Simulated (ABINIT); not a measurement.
# Beyond one shot: CaF2 (Fluorite), part 2 of 2

How far does self-consistency move the gap of CaF2 (Fluorite)?

ABINIT 10.8.3; LDA and many-body steps on it, plane waves. Known limits of the many-body steps: not at the basis limit; coarse k mesh.

So far. Step 10 (evGW, cycle 1): Against G0W0 in ABINIT (4×4×4 mesh, 38 bands, screening to 106.1 eV, Godby-Needs plasmon pole), the gap moves by +1.559 eV. Step 13 (evGW, cycle 2): Against the cycle before, the gap moves by +0.124 eV.

## (16) evGW, cycle 3

This step: evGW on LDA, plane waves, norm-conserving pseudopotentials.

Contents of run.abi:

```
acell 3*1.0 Angstrom
rprim 
  0.000000000000 2.731000000000 2.731000000000
  2.731000000000 0.000000000000 2.731000000000
  2.731000000000 2.731000000000 -0.000000000000
ntypat 2
znucl 20 9
natom 3
typat 1 2 2
xred 
  0.000000000000 0.000000000000 0.000000000000
  0.250000000000 0.250000000000 0.250000000000
  0.750000000000 0.750000000000 0.750000000000
pp_dirpath "pseudos"
pseudos "Ca.upf, F.upf"
ecut 36
ngkpt 4 4 4
nshiftk 1
shiftk 0 0 0
kptopt 1
chksymbreak 0
istwfk *1
occopt 1
irdwfk 1
optdriver 4
nband 38
gwcalctyp 10
ecutsigx 36
symsigma 1
nkptgw 8
kptgw 
  0.0000000000 0.0000000000 0.0000000000
  0.2500000000 0.0000000000 0.0000000000
  0.5000000000 0.0000000000 0.0000000000
  0.2500000000 0.2500000000 0.0000000000
  0.5000000000 0.2500000000 0.0000000000
  -0.2500000000 0.2500000000 0.0000000000
  0.5000000000 0.5000000000 0.0000000000
  -0.2500000000 0.5000000000 0.2500000000
bdgw 
  7 18
  7 18
  7 18
  7 18
  7 18
  7 18
  7 18
  7 18
ecuteps 3.9
irdscr 1
ppmodel 1
irdqps 1
indata_prefix "in"
outdata_prefix "out"
tmpdata_prefix "tmp"
```

The run is started by

```
$ OMP_NUM_THREADS=1 mpirun -n 4 abinit run.abi > log
```

It took 18 s on 4 MPI ranks of Arm Neoverse V2, shared host; peak memory 0.96 GiB.

This step gave:

- quasiparticle gap on the mesh: 12.43 eV
- gap of the density functional on the mesh: 6.948 eV
- k of the valence top: 0.5, 0.5, 0
- k of the conduction bottom: 0, 0, 0
- least direct quasiparticle gap on the computed points: 12.75 eV

Against the cycle before, the gap moves by +0.014 eV.

## (17) Screening, 4×4×4 mesh, 38 bands, screening to 106.1 eV

This step: RPA screening on LDA, plane waves, norm-conserving pseudopotentials.

Contents of run.abi:

```
acell 3*1.0 Angstrom
rprim 
  0.000000000000 2.731000000000 2.731000000000
  2.731000000000 0.000000000000 2.731000000000
  2.731000000000 2.731000000000 -0.000000000000
ntypat 2
znucl 20 9
natom 3
typat 1 2 2
xred 
  0.000000000000 0.000000000000 0.000000000000
  0.250000000000 0.250000000000 0.250000000000
  0.750000000000 0.750000000000 0.750000000000
pp_dirpath "pseudos"
pseudos "Ca.upf, F.upf"
ecut 36
ngkpt 4 4 4
nshiftk 1
shiftk 0 0 0
kptopt 1
chksymbreak 0
istwfk *1
occopt 1
irdwfk 1
optdriver 3
nband 38
ecuteps 3.9
inclvkb 2
awtr 1
symchi 1
gwcalctyp 10
mbpt_sciss 6.538 eV
nqptdm 1
qptdm 
  0 0 0
indata_prefix "in"
outdata_prefix "out"
tmpdata_prefix "tmp"
```

Wall time 2.7 s (4 MPI ranks); peak memory 0.13 GiB; 11 s of CPU time.

Numbers from this step:

```yaml
eps_infinity_with_local_fields_on_this_mesh_along_the_program_s_q_direction: 1.848
the_same_without_local_fields: 1.946
plasma_frequency: 28.50 eV
plane_waves_in_the_screening_matrix: 113
```

This screening uses the functional's bands under a rigid shift, the mean opening of the cycle before.

## (18) Screening, 4×4×4 mesh, 38 bands, screening to 106.1 eV

This step: RPA screening on LDA from quasiparticle energies, plane waves, norm-conserving pseudopotentials.

run.abi, as its differences from that of step 17:

```diff
@@ -30,7 +30,13 @@
 symchi 1
+irdqps 1
 gwcalctyp 10
-mbpt_sciss 6.538 eV
-nqptdm 1
+nqptdm 7
 qptdm 
-  0 0 0
+  0.2500000000 0.0000000000 0.0000000000
+  0.5000000000 0.0000000000 0.0000000000
+  0.2500000000 0.2500000000 0.0000000000
+  0.5000000000 0.2500000000 0.0000000000
+  -0.2500000000 0.2500000000 0.0000000000
+  0.5000000000 0.5000000000 0.0000000000
+  -0.2500000000 0.5000000000 0.2500000000
 indata_prefix "in"
```

Contents of mrgscr.stdin:

```
2
merged
q0_SCR
out_SCR
1
```

The run is started by

```
$ OMP_NUM_THREADS=1 mpirun -n 4 abinit run.abi > log; mrgscr < mrgscr.stdin
```

Elapsed: 4.3 s, on 4 MPI ranks; peak memory 0.46 GiB; 17 s of CPU time.

This step gave:

```yaml
plasma_frequency: 28.50 eV
plane_waves_in_the_screening_matrix: 113
```

This screening reads the quasiparticle levels of the cycle before.

## (19) evGW, cycle 4

This step: evGW on LDA, plane waves, norm-conserving pseudopotentials.

run.abi, as its differences from that of step 18:

```diff
@@ -24,12 +24,10 @@
 irdwfk 1
-optdriver 3
+optdriver 4
 nband 38
-ecuteps 3.9
-inclvkb 2
-awtr 1
-symchi 1
-irdqps 1
 gwcalctyp 10
-nqptdm 7
-qptdm 
+ecutsigx 36
+symsigma 1
+nkptgw 8
+kptgw 
+  0.0000000000 0.0000000000 0.0000000000
   0.2500000000 0.0000000000 0.0000000000
@@ -41,2 +39,15 @@
   -0.2500000000 0.5000000000 0.2500000000
+bdgw 
+  7 18
+  7 18
+  7 18
+  7 18
+  7 18
+  7 18
+  7 18
+  7 18
+ecuteps 3.9
+irdscr 1
+ppmodel 1
+irdqps 1
 indata_prefix "in"
```

The run is started by

```
$ OMP_NUM_THREADS=1 mpirun -n 4 abinit run.abi > log
```

It took 18 s on 4 MPI ranks; peak memory 0.96 GiB.

This step gave:

```yaml
quasiparticle_gap_on_the_mesh: 12.44 eV
gap_of_the_density_functional_on_the_mesh: 6.948 eV
k_of_the_valence_top: 0.5, 0.5, 0
k_of_the_conduction_bottom: 0, 0, 0
least_direct_quasiparticle_gap_on_the_computed_points: 12.75 eV
```

Against the cycle before, the gap moves by +0.001 eV.

## (20) The runs together

Times are wall times on 4 MPI ranks of Arm Neoverse V2, shared host, good to a factor of about two. A run's time includes the screening step that it read.

```csv
run,mesh,bands,screening cutoff (eV),DFT gap (eV),gap on the mesh (eV),direct (eV),ε∞ used,time
G0W0,4×4×4,38,106.1,6.948,10.737,11.043,2.22,7.9 s
"evGW0, cycle 1",4×4×4,38,106.1,6.948,11.409,11.726,2.22,22 s
"evGW0, cycle 2",4×4×4,38,106.1,6.948,11.334,11.641,2.22,23 s
"evGW0, cycle 3",4×4×4,38,106.1,6.948,11.328,11.637,2.22,23 s
"evGW, cycle 1",4×4×4,38,106.1,6.948,12.296,12.608,1.89,24 s
"evGW, cycle 2",4×4×4,38,106.1,6.948,12.420,12.731,1.85,24 s
"evGW, cycle 3",4×4×4,38,106.1,6.948,12.434,12.745,1.85,24 s
"evGW, cycle 4",4×4×4,38,106.1,6.948,12.435,12.746,1.85,25 s
```

## (21) What came out

```yaml
g0w0: 10.737 eV
evgw0_cycle_1: 11.409 eV
evgw0_cycle_2: 11.334 eV
evgw0_cycle_3: 11.328 eV
evgw_cycle_1: 12.296 eV
evgw_cycle_2: 12.420 eV
evgw_cycle_3: 12.434 eV
evgw_cycle_4: 12.435 eV
known_limits: not at the basis limit; coarse k mesh
```

Only the bands that the input lists are updated; the others, empty or deep, keep the functional's energies or take a rigid shift. The evGW loop starts from the last levels of evGW0, so its cycles and time come on top of those. evGW0 ends at 11.33 eV, +0.59 eV from G0W0, after 3 cycles that took 53 s beside the first screening; the last moved the gap by 0.006 eV. evGW ends at 12.44 eV, +1.70 eV from G0W0, after 4 cycles that took 98 s beside the first screening; the last moved the gap by 0.001 eV. The first cycle of evGW0 takes the full correction, without the factor Z, so it overshoots the one-shot value. Bands and cutoff are finite, so the gap is not at the basis limit. The miss can reach some tenths of an eV and take either sign; the mesh is an error of its own. The 4×4×4 mesh is coarse for this cell, which bears on the long-range parts of exchange and screening. In the updated screening the q = 0 part is built from Kohn-Sham bands under a rigid shift, the other q from the quasiparticle levels.

[Paths, hosts, dates, memory and timing lines, banners, echoed tables and standing remarks are left out of the program output.]

[Logs are printed without paths, hosts, clocks, repeated set-up lines and the standing remarks that a program may print on its own settings, such as how far it seeks lower states.]

[Runs of the session that timed out or met a known fault of the program may be left out.]

[Hosts, paths, dates, database ids (printed as entryN), source tags and the programs' standing remarks are cut or masked in the printed files.]

[G0W0 gaps are taken among the corrected bands and points alone; a level outside them can change the order at an edge.]

[Where the unnamed code stands beside ABINIT at settings called matched, ABINIT's density can come from a denser mesh and the files from another edition; pairs whose starting gaps differed by over 0.03 eV were left out, so agreement reads better than it is.]
